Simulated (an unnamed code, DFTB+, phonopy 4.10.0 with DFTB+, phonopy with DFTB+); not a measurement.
# CoSi2 (Fm-3m): cheap methods against DFT phonons, part 2 of 2

What does a cheap method lose on the vibrations of CoSi2 (Fm-3m)?

unnamed code; DFT PBE, scalar-relativistic, plane waves, PAW (first level; the others are named where they enter).

So far, highest frequency (cm⁻¹): step 7 (force constants by phonopy, DFTB+ GFN1-xTB) 469.

The database entry behind the starting cell differs from later determinations by our own check (0.1 to 0.3 % short, probably kX units), so it need not match the best structure at ambient conditions.

## 11. From forces to phonons, DFTB+ GFN1-xTB (own cell)

phonons.py reads:

```python
import numpy as np
import phonopy

ph = phonopy.load('phonopy_disp.yaml', produce_fc=False, is_nac=False)
f = np.load('forces.npy')
ph.forces = f - f.mean(axis=1, keepdims=True)
ph.produce_force_constants()
ph.symmetrize_force_constants()
ph.run_mesh([3, 3, 3], is_gamma_center=True)
m = ph.get_mesh_dict()
for q, w, x in zip(m['qpoints'], m['weights'], m['frequencies']):
    print('q', np.round(q, 4), 'weight', w, 'THz', np.round(x, 3))
ph.run_mesh([15, 15, 15], is_gamma_center=True)
ph.run_thermal_properties(temperatures=[100, 300], cutoff_frequency=0.05)
for t, F, S, C in zip(*ph.thermal_properties.thermal_properties):
    print(f'T {t:.0f} K  F {F:.3f} kJ/mol  S {S:.3f} J/K/mol  Cv {C:.3f} J/K/mol')
```

Run with:

```sh
$ python phonons.py
```

Worked out from the results:

* mean frequency: 260.5 cm⁻¹
* Debye temperature (second moment): 519 K
* logarithmic mean frequency: 233.1 cm⁻¹
* highest optical zone-centre mode (no LO-TO term): 328.9 cm⁻¹
* lowest optical zone-centre mode: 306.8 cm⁻¹
* lowest mode on the q mesh (acoustic ones at the zone centre apart): 76 cm⁻¹
* zero-point energy per atom: 48.45 meV
* heat capacity at 300 K: 21.62 J/(mol atoms K)
* vibrational entropy at 300 K: 23.93 J/(mol atoms K)

No LO-TO term; unit eigenvectors of the mass-weighted matrix. Modes at Γ, with each element's share of the kinetic energy:

```tsv
mode	frequency (cm⁻¹)	symmetry	Co %	Si %
1	0.0	T1u	51	49
2	0.0	T1u	51	49
3	0.0	T1u	51	49
4	306.8	T2g	0	100
5	306.8	T2g	0	100
6	306.8	T2g	0	100
7	328.9	T1u	49	51
8	328.9	T1u	49	51
9	328.9	T1u	49	51
```

Displacements in mode 4 (306.8 cm⁻¹), the largest set to 1:
```
Co1  0.00  0.00  0.00
Si2  0.08 -1.00  0.75
Si3 -0.08  1.00 -0.75
```

Displacements in mode 7 (328.9 cm⁻¹), the largest set to 1:
```
Co1  0.00  0.95 -0.72
Si2  0.00 -1.00  0.75
Si3  0.00 -1.00  0.75
```

Frequencies (cm⁻¹) at each irreducible wavevector; negative means imaginary. Frequencies by wavevector:

```tsv
q (fractions)	star	mode 1	mode 2	mode 3	mode 4	mode 5	mode 6	mode 7	mode 8	mode 9
0 0 0	1	0	0	0	306.8	306.8	306.8	328.9	328.9	328.9
0.3333 0 0	8	76	76	183	294.7	294.7	299.4	359.9	359.9	364.5
0.3333 0.3333 0	6	98.77	98.77	215.2	259.6	259.6	287	352.2	376.6	376.6
-0.3333 0.3333 0	12	98.71	162.3	177.6	261.1	280.1	335.3	343.2	367.4	376.3
```

Phonopy, no LO-TO term. Phonon branches along the path, in cm⁻¹:

```tsv
point	branch 1	branch 2	branch 3	branch 4	branch 5	branch 6	branch 7	branch 8	branch 9
Γ	0	0	0	307	307	307	329	329	329
halfway	80	80	179	267	267	300	352	367	367
X	113	113	250	254	254	266	339	386	386
halfway	111	125	223	258	265	284	340	382	384
U	104	148	196	262	270	317	343	374	381
jump to K	104	148	196	262	270	317	343	374	381
halfway	75	99	165	266	300	307	350	362	368
Γ	0	0	0	307	307	307	329	329	329
halfway	64	64	156	284	296	296	352	352	364
L	84	84	204	296	296	341	342	366	366
halfway	95	135	191	272	283	339	348	361	374
W	108	174	174	256	267	343	350	350	383
halfway	111	133	213	255	267	301	341	378	384
X	113	113	250	254	254	266	339	386	386
```

Phonopy on the run's constants, 17x17x17 mesh, Gaussian sigma 3.0 cm-1. Phonon density of states against wavenumber; read off at these points; values in 1/cm⁻¹/cell:

```tsv
wavenumber (cm⁻¹)	Co	Si
-10.0	0	0
0.0	3.8e-5	3.8e-5
10.0	1.3e-5	1.3e-5
20.0	3.2e-4	3.0e-4
30.0	7.3e-4	6.6e-4
40.0	9.0e-4	7.8e-4
50.0	0.00202	0.00167
60.0	0.00383	0.00295
70.0	0.00586	0.00413
80.0	0.0132	0.00833
90.0	0.0233	0.0131
100.0	0.0245	0.0128
102.7	0.0248	0.0128
110.0	0.0183	0.00928
120.0	0.00973	0.00502
130.0	0.00917	0.00456
140.0	0.00788	0.00380
150.0	0.00764	0.00355
160.0	0.00684	0.00309
170.0	0.00659	0.00282
180.0	0.0146	0.00608
190.0	0.0214	0.00894
200.0	0.0123	0.00534
210.0	0.00452	0.00209
220.0	0.00222	0.00111
230.0	9.5e-4	4.7e-4
240.0	4.2e-4	1.7e-4
250.0	1.5e-4	0.00264
260.0	8.1e-4	0.0446
267.9	0.00173	0.0538
270.0	0.00186	0.0528
280.0	0.00207	0.0466
290.0	0.00167	0.0438
300.0	0.00171	0.0319
310.0	0.00180	0.0226
320.0	0.00178	0.0120
330.0	0.00282	0.0152
340.0	0.00506	0.0307
350.0	0.0151	0.0467
360.0	0.0247	0.0565
364.9	0.0306	0.0677
370.0	0.0248	0.0540
380.0	0.0161	0.0347
390.0	7.5e-4	0.00166
400.0	0	0
```

Harmonic thermodynamic functions per atom, summed over the density of states scaled to three modes an atom; melting is ignored. Thermodynamic functions:

```tsv
T (K)	F_vib (meV/atom)	S (J/mol-atom/K)	C_V (J/mol-atom/K)
0	48.45	0	0
50	48.22	1.578	3.46
100	46.35	5.877	9.787
200	35.07	15.76	18.4
300	14.33	23.93	21.62
400	-13.93	30.36	22.98
500	-48.18	35.57	23.66
600	-87.36	39.92	24.04
700	-130.7	43.64	24.27
800	-177.7	46.89	24.43
900	-227.8	49.78	24.53
1000	-280.8	52.37	24.61
```

The highest mode goes from 384.3 cm⁻¹ in the first level to 385.5 cm⁻¹, in a cell 7.4 % larger.

## 12. The two compared: unnamed-code PBE and DFTB+ GFN1-xTB (own cell)

Modes are paired by rank here, not by symmetry.

Worked out from the results:

| Property | Result |
| --- | --- |
| root-mean-square difference | 26.99 cm⁻¹ |
| largest difference | 62.41 cm⁻¹ |
| root-mean-square difference on the path | 30.9 cm⁻¹ |
| largest difference on the path | 85.3 cm⁻¹ |

The 12 of 33 modes that differ most. Frequencies side by side:

```tsv
q (reciprocal lattice)	mode	unnamed-code PBE (cm⁻¹)	DFTB+ GFN1-xTB (own cell) (cm⁻¹)
0 0 0	4	330.9	306.8
0 0 0	5	330.9	306.8
0 0 0	6	330.9	306.8
0 0 0.3333	1	99.56	76
0 0 0.3333	2	99.56	76
0 0 0.3333	3	234.9	183
0 0.3333 0.3333	1	149.8	98.77
0 0.3333 0.3333	2	149.8	98.77
0 0.3333 0.3333	3	245	215.2
0 0.3333 -0.3333	1	146.7	98.71
0 0.3333 -0.3333	2	224	162.3
0 0.3333 -0.3333	3	240	177.6
```

Lines: unnamed-code PBE. The phonon branches at the labelled points (cm⁻¹):

```tsv
point	branch 1	branch 2	branch 3	branch 4	branch 5	branch 6	branch 7	branch 8	branch 9
Γ	0	0	0	331	331	331	332	332	332
halfway	118	118	201	290	290	303	362	362	364
X	183	183	262	272	272	285	376	378	378
halfway	177	198	261	263	274	296	373	376	379
U	161	227	243	261	282	314	367	371	378
K	161	227	243	261	282	314	367	371	378
halfway	97	132	204	282	317	322	342	348	373
Γ	0	0	0	331	331	331	332	332	332
halfway	85	85	188	305	311	311	347	347	362
L	109	109	280	306	306	332	344	354	354
halfway	140	175	266	275	290	337	344	370	370
W	194	229	229	257	273	342	342	371	384
halfway	188	198	258	260	272	306	369	373	382
X	183	183	262	272	272	285	376	378	378
```

The same for DFTB+ GFN1-xTB (own cell):

```tsv
point	branch 1	branch 2	branch 3	branch 4	branch 5	branch 6	branch 7	branch 8	branch 9
Γ	0	0	0	307	307	307	329	329	329
X	113	113	250	254	254	266	339	386	386
U	104	148	196	262	270	317	343	374	381
K	104	148	196	262	270	317	343	374	381
Γ	0	0	0	307	307	307	329	329	329
L	84	84	204	296	296	341	342	366	366
W	108	174	174	256	267	343	350	350	383
X	113	113	250	254	254	266	339	386	386
```

Differences on the mesh leave out the acoustic modes at Γ and count each listed wavevector once.

The largest difference on the solved modes is 62.4 cm⁻¹, 16 % of the first level's highest frequency, between 240 and 178 cm⁻¹ as paired by rank.

## 13. Relaxing the cell, DFTB+ GFN2-xTB

A level has its own equilibrium cell, which is sought here; levels that aren't relaxed below take the first one's cell. Extended tight binding keeps a minimal basis and fitted matrix elements, to save cost against DFT; its parameters were fitted to molecules.

This step: GFN2-xTB tight binding, periodic (DFTB+ 25.1).

relax.py reads:

```python
import os
import numpy as np
from ase.io import read, write
from ase.units import Rydberg
from ase.calculators.dftb import Dftb
from ase.constraints import FixSymmetry
from ase.optimize import BFGS
from ase.filters import FrechetCellFilter

def calculator(label):
    return Dftb(label=label, directory=label, kpts={'size': (12, 12, 12), 'gamma': True}, Hamiltonian_='xTB', Hamiltonian_Method='GFN2-xTB', Hamiltonian_SCCTolerance=1e-8, Hamiltonian_MaxSCCIterations=200, Hamiltonian_Filling='Fermi { Temperature [K] = 1160 }', Hamiltonian_Mixer='Broyden { MixingParameter = 0.1 }')

atoms = read('POSCAR')
atoms.set_constraint(FixSymmetry(atoms))
atoms.calc = calculator('relax')
opt = BFGS(FrechetCellFilter(atoms), trajectory='relax.traj')
if not opt.run(fmax=0.002, steps=60):
    raise RuntimeError('relaxation not converged')
print('cell', atoms.cell.cellpar().round(4), 'volume per atom', round(atoms.get_volume() / len(atoms), 4))
atoms.set_constraint()
if not os.environ.get('OMPI_COMM_WORLD_RANK', '0').strip('0'):
    write('POSCAR_relaxed', atoms, format='vasp', direct=True, parallel=False)
```

POSCAR reads:

```
Co Si
 1.0000000000000000
    -2.6798197573339388    0.0000000000000000    2.6798197573339388
     0.0000000000000000    2.6798197573339388    2.6798197573339388
    -2.6798197573339388    2.6798197573339388    0.0000000000000000
 Co  Si 
   1   2
Direct
  0.0000000000000000 -0.0000000000000000 -0.0000000000000000
  0.7500000000000001  0.7500000000000001  0.7500000000000001
  0.2500000000000000  0.2500000000000000  0.2500000000000000
```

Run with:

```sh
$ OMP_NUM_THREADS=2 python relax.py
```

The run stopped without converging: “ase.calculators.calculator.CalculationFailed”.

The self-consistent cycle didn't settle within its iterations, so this level gives no phonons.

## 14. All levels side by side

Results are set side by side.

No LO-TO term in any row. Ladder, by row:

```tsv
level	volume (Å³/atom)	highest (cm⁻¹)	mean of the real modes (cm⁻¹)	deepest imaginary point, path included (cm⁻¹; 0: none)	zero-point energy (eV/cell)	CPU time (s)
unnamed-code PBE	12.83	384.3	278.6	0	0.1554	158.4
DFTB+ GFN1-xTB	12.83	468.9	311.6	0	0.1739	-
DFTB+ GFN1-xTB (own cell)	13.78	385.5	260.5	0	0.1454	-
```

The highest mode spans 384.3 to 468.9 cm⁻¹ over the rows.

## 15. Results

```json
{"space group after relaxation": "Fm-3m", "volume per atom": "12.8 Å³", "highest optical zone-centre mode (no LO-TO term) (first level)": "331.8 cm⁻¹", "lowest mode on the q mesh (acoustic ones at the zone centre apart) (first level)": "99.6 cm⁻¹", "zero-point energy per atom (first level)": "51.8 meV", "heat capacity at 300 K (first level)": "21.3 J/(mol atoms K)", "highest frequency, unnamed-code PBE": "384.3 cm⁻¹", "highest frequency, DFTB+ GFN1-xTB": "468.9 cm⁻¹", "highest frequency, DFTB+ GFN1-xTB (own cell)": "385.5 cm⁻¹"}
```

**Reading.** In the first level's cell, DFTB+ GFN1-xTB misses unnamed-code PBE by 14 % of its highest frequency (root mean square). Each in its own relaxed cell, DFTB+ GFN1-xTB misses unnamed-code PBE by 7.0 % of its highest frequency (root mean square). With unnamed-code PBE, CoSi2 is stable on the wavevectors solved, and its spectrum reaches 384 cm⁻¹. Where modes are paired by rank, a crossing of modes can hide larger changes than these shares show. No phonons were obtained from DFTB+ GFN2-xTB. Fitted and semiempirical models are trusted only near the systems that they were fitted to. These are harmonic frequencies at zero temperature: anharmonic shifts and linewidths and thermal expansion are left out. In a metal the frequencies hang on the k mesh and the smearing, most of all near Kohn anomalies. The runs are without spin polarisation, although the cell has an odd electron count or an open d or f shell, so a magnetic state was not tested.

[Host names and launcher messages were left out of these logs when they were recorded.]

[Logs are printed without paths, hosts, clocks, repeated set-up lines and the standing remarks that a program may print on its own settings, such as how far it seeks lower states.]

[Hosts, paths, dates, database ids (printed as entryN), source tags and the programs' standing remarks are cut or masked in the printed files.]
